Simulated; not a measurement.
# LuFe2Si2: which magnetic order is lowest, part 2 of 2

A self-consistent run ends on one state, which hangs on the start. Several orders of LuFe2Si2 are therefore started and their energies compared.

Plane-wave spin-polarised DFT; first run at PBEsol; each input names its own settings.

So far. Step 2 (Run 1 (ferro ++)): The run ends ferromagnetic, with moments up to 0.541 μB. Step 3 (Order 2, typed as antiferro +−): The run ends non-magnetic by the rule used here (no moment over 0.15 μB; the largest is 0.000), 2.31 meV an atom above the first run in free energy.

In doubt: warnings of the run leave room for a lower electronic state (step 5), so energies may not be the lowest and differences between runs may mislead.

## Step 4: Run 3 (antiferro q=(0,1/2,0) +−+−)

Level of this step: PBEsol; plane-wave spin-polarised DFT, collinear, PAW, self-consistent single point; PAW set soft_1.

Wavevectors q are in fractions of the reciprocal vectors of the first cell as typed.

This order needs a doubled cell of 10 atoms.

File input.yaml:

```yaml
crystal:
  lattice:
    - [-1.9205128131, 1.9205128131, 4.8637477029]
    - [3.8410256262, -3.8410256262, 9.7274954058]
    - [1.9205128131, 1.9205128131, -4.8637477029]
  atoms:
    - { symbol: Lu, position: [0.0, 0.0, 0.0] }
    - { symbol: Lu, position: [0.0, 0.5, 0.0] }
    - { symbol: Fe, position: [0.75, 0.125, 0.5], spin: 2.8 }
    - { symbol: Fe, position: [0.75, 0.625, 0.5], spin: -2.8 }
    - { symbol: Fe, position: [0.25, 0.375, 0.5], spin: 2.8 }
    - { symbol: Fe, position: [0.25, 0.875, 0.5], spin: -2.8 }
    - { symbol: Si, position: [0.37384097, 0.186920485, 0.0] }
    - { symbol: Si, position: [0.37384097, 0.686920485, 0.0] }
    - { symbol: Si, position: [0.62615903, 0.313079515, 0.0] }
    - { symbol: Si, position: [0.62615903, 0.813079515, 0.0] }
magnetization:
  spin_polarized: true
kpoints:
  mp_grid: { grid: [14, 7, 14] }
hamiltonian:
  xc: pbesol
  pseudopotentials: { kind: paw, paw: { folder: soft_1 }, xc_functional: pbe }
scf:
  occupations: { method: fermi_dirac, width: 0.1 }
  lower_state_search: "off"
checkpoint:
  write: ground.run
  compress: false
  write_wavefunctions: false
  write_every: 100000
```

Run with:

```
> dft run input.yaml --threads 4 --pin off --max-ram 8192MiB --backend cpu --events-out ev --progress --plain --runs-dir out
```

Numbers of over 12 decimals in the logs are rounded to 6 here.

Output:

```text
[...]
Crystal: 10 atoms, lattice volume = 143.514 Å³
Basis set: ecut = 420 eV, 2819 PW (Γ), FFT grids on a1+a3, a2+2a3, a3
Bands: 85, of which v1, the nominal top of the filled ones, is band 65 counted from 1 (64 counted from 0)
Symmetry: 4 space group operations
[...]
k-points: 372 of 1372
[...]
Starting moments: Σ|m| = 11.2 μB on 4 of 10 sites
[...]
Free energy (F): -49512.978484 eV
[...]
Internal energy: -49512.640011 eV  (E = F + TS)
E sigma→0 (E₀):  -49512.809248 eV
Entropy (-TS):   -0.338472 eV (-33.847 meV/atom)
Fermi energy:    15.167635 eV
[...]
[key lines of the parts left out:]
SCF converged after 25 iterations
Magnetization: 0.0000 μB (65.0000 up, 65.0000 down)
```

Elapsed: 3.9 min, on 4 threads of Arm Neoverse V1, shared host; peak memory 4.3 GiB; 16 min of CPU time.

The site moment vanishes on all atoms.

The run ends non-magnetic by the rule used here (no moment over 0.15 μB; the largest is 0.000), 2.31 meV an atom above the first run in free energy.

## Step 5: Order 4, typed as antiferro q=(1/2,1/2,1/2) +−−+

The density is converged from the given moments; the state reached depends on that start.

This order needs a doubled cell of 10 atoms.

This run holds the same structure in another cell (a 5.571 → 11.141 Å, b 11.141 → 9.727 Å, c 5.571 → 3.841 Å, α 139.7 → 90.0°, β 139.7 → 69.8°, γ 58.4 → 29.2°).

input.yaml, the sections that differ from step 4:

```yaml
crystal:
  lattice:
    - [-3.8410256262, 3.8410256262, 9.7274954058]
    - [0.0, 0.0, 9.7274954058]
    - [0.0, 3.8410256262, 0.0]
  atoms:
    - { symbol: Lu, position: [0.0, 0.0, 0.0] }
    - { symbol: Lu, position: [0.5, 0.0, 0.0] }
    - { symbol: Fe, position: [0.0, 0.25, 0.5], spin: 2.8 }
    - { symbol: Fe, position: [0.5, 0.25, 0.5], spin: -2.8 }
    - { symbol: Fe, position: [0.5, 0.75, 0.5], spin: -2.8 }
    - { symbol: Fe, position: [0.0, 0.75, 0.5], spin: 2.8 }
    - { symbol: Si, position: [0.0, 0.37384097, 0.0] }
    - { symbol: Si, position: [0.5, 0.37384097, 0.0] }
    - { symbol: Si, position: [0.0, 0.62615903, 0.0] }
    - { symbol: Si, position: [0.5, 0.62615903, 0.0] }
kpoints:
  mp_grid: { grid: [7, 14, 14] }
# magnetization, hamiltonian, scf, checkpoint: as in step 4
```

Output:

```text
[...]
Crystal: 10 atoms, lattice volume = 143.514 Å³
Basis set: ecut = 420 eV, 2825 PW (Γ), FFT grids on a1−a2−a3, a2, a3
Bands: 85, of which v1, the nominal top of the filled ones, is band 65 counted from 1 (64 counted from 0)
Symmetry: 16 space group operations
[...]
k-points: 144 of 1372
[...]
Starting moments: Σ|m| = 11.2 μB on 4 of 10 sites
[...]
Free energy (F): -49512.978505 eV
[...]
Internal energy: -49512.640031 eV  (E = F + TS)
E sigma→0 (E₀):  -49512.809268 eV
Entropy (-TS):   -0.338473 eV (-33.847 meV/atom)
Fermi energy:    15.167645 eV
[...]
[key lines of the parts left out:]
SCF converged after 31 iterations
Magnetization: 0.0000 μB (65.0000 up, 65.0000 down)
```

It took 3.8 min on 4 threads; peak memory 2.2 GiB; 15 min of CPU time.

The run ends non-magnetic by the rule used here (no moment over 0.15 μB; the largest is 0.000), 2.31 meV an atom above the first run in free energy.

## Step 6: Start 5: antiferro q=(1/2,1/2,1/2) +−+−

The density is converged from the given moments; the state reached depends on that start.

The cell is doubled to 10 atoms to hold this order.

input.yaml, as its differences from that of step 5:

```diff
@@ -10,4 +10,4 @@
     - { symbol: Fe, position: [0.5, 0.25, 0.5], spin: -2.8 }
-    - { symbol: Fe, position: [0.5, 0.75, 0.5], spin: -2.8 }
-    - { symbol: Fe, position: [0.0, 0.75, 0.5], spin: 2.8 }
+    - { symbol: Fe, position: [0.5, 0.75, 0.5], spin: 2.8 }
+    - { symbol: Fe, position: [0.0, 0.75, 0.5], spin: -2.8 }
     - { symbol: Si, position: [0.0, 0.37384097, 0.0] }
```

Output:

```text
[...]
Crystal: 10 atoms, lattice volume = 143.514 Å³
Basis set: ecut = 420 eV, 2825 PW (Γ), FFT grids on a1−a2−a3, a2, a3
Bands: 85, of which v1, the nominal top of the filled ones, is band 65 counted from 1 (64 counted from 0)
Symmetry: 16 space group operations
[...]
k-points: 144 of 1372
[...]
Starting moments: Σ|m| = 11.2 μB on 4 of 10 sites
[...]
Free energy (F): -49513.014694 eV
[...]
Internal energy: -49512.725559 eV  (E = F + TS)
E sigma→0 (E₀):  -49512.870126 eV
Entropy (-TS):   -0.289135 eV (-28.914 meV/atom)
Fermi energy:    15.220557 eV
[...]
[key lines of the parts left out:]
SCF converged after 25 iterations
Magnetization: 0.0000 μB (65.0000 up, 65.0000 down)
```

It took 3 min on 4 threads; peak memory 2.2 GiB.

The run ends antiferromagnetic, with moments up to 0.607 μB, 1.31 meV an atom below the first run in free energy.

## Step 7: Energies of the orders

Lowest of the starts tried; no proof of the ground state; «order kept» is no where a typed moment turned over or fell under 0.15 μB. Ranking, by row:

```tsv
typed order	final state	order kept	energy over the lowest (meV an atom)	energy (meV a magnetic atom)	largest moment (μB)	net moment (μB a cell)	atoms
antiferro q=(1/2,1/2,1/2) +-+-	antiferromagnetic	yes	0	0	0.607	0	10
ferro ++	ferromagnetic	yes	1.312	3.279	0.541	1.051	5
antiferro q=(1/2,1/2,1/2) +--+	non-magnetic	no	3.619	9.047	0	0	10
antiferro +-	non-magnetic	no	3.621	9.053	0	0	5
antiferro q=(0,1/2,0) +-+-	non-magnetic	no	3.621	9.053	0	0	10
```

## Step 8: Outcome

| Quantity | Value |
| --- | --- |
| lowest state found | antiferromagnetic (typed antiferro q=(1/2,1/2,1/2) +−+−) |
| largest site moment in that state | 0.607 μB |
| net moment a cell in that state | 0 μB |
| next state | ferromagnetic, 3.28 meV a magnetic atom higher |

**Reading.** Of the runs that finished, the antiferromagnetic state from the start «antiferro q=(1/2,1/2,1/2) +−+−» lies lowest, with moments up to 0.607 μB, 3.3 meV a magnetic atom below the next, a ferromagnetic state. 3 of 5 starts lost or turned typed moments, so their energies belong to the state reached, not the one typed. These are free energies at a smearing of 0.1 eV; extrapolated to zero width the step to the next state is 5.54 meV a magnetic atom.

Caveats: Only free energies at a smearing of 0.1 eV are compared; with states at the Fermi level the differences shift at zero width. Only 3 distinct end states were reached, which is no proof of the ground state: further patterns and wavevectors are not in the ranking. The cell is a computed entry of a database, at its computed volume; whether it is the phase that this substance takes at low temperature was not checked, so the results belong to this structure alone. The program's own search for lower states was off in the run that this rests on.

[Logs and program files are shortened in this print: banners, set-up blocks, solver, clock and traceback lines can be left out without a mark of their own.]

[Logs are printed without paths, hosts, clocks, repeated set-up lines and the standing remarks that a program may print on its own settings, such as how far it seeks lower states.]

[Hosts, paths, dates, database ids (printed as entryN), source tags and the programs' standing remarks are cut or masked in the printed files.]

[Where a cell is said to come from a database of computed structures, the database is the Materials Project.]
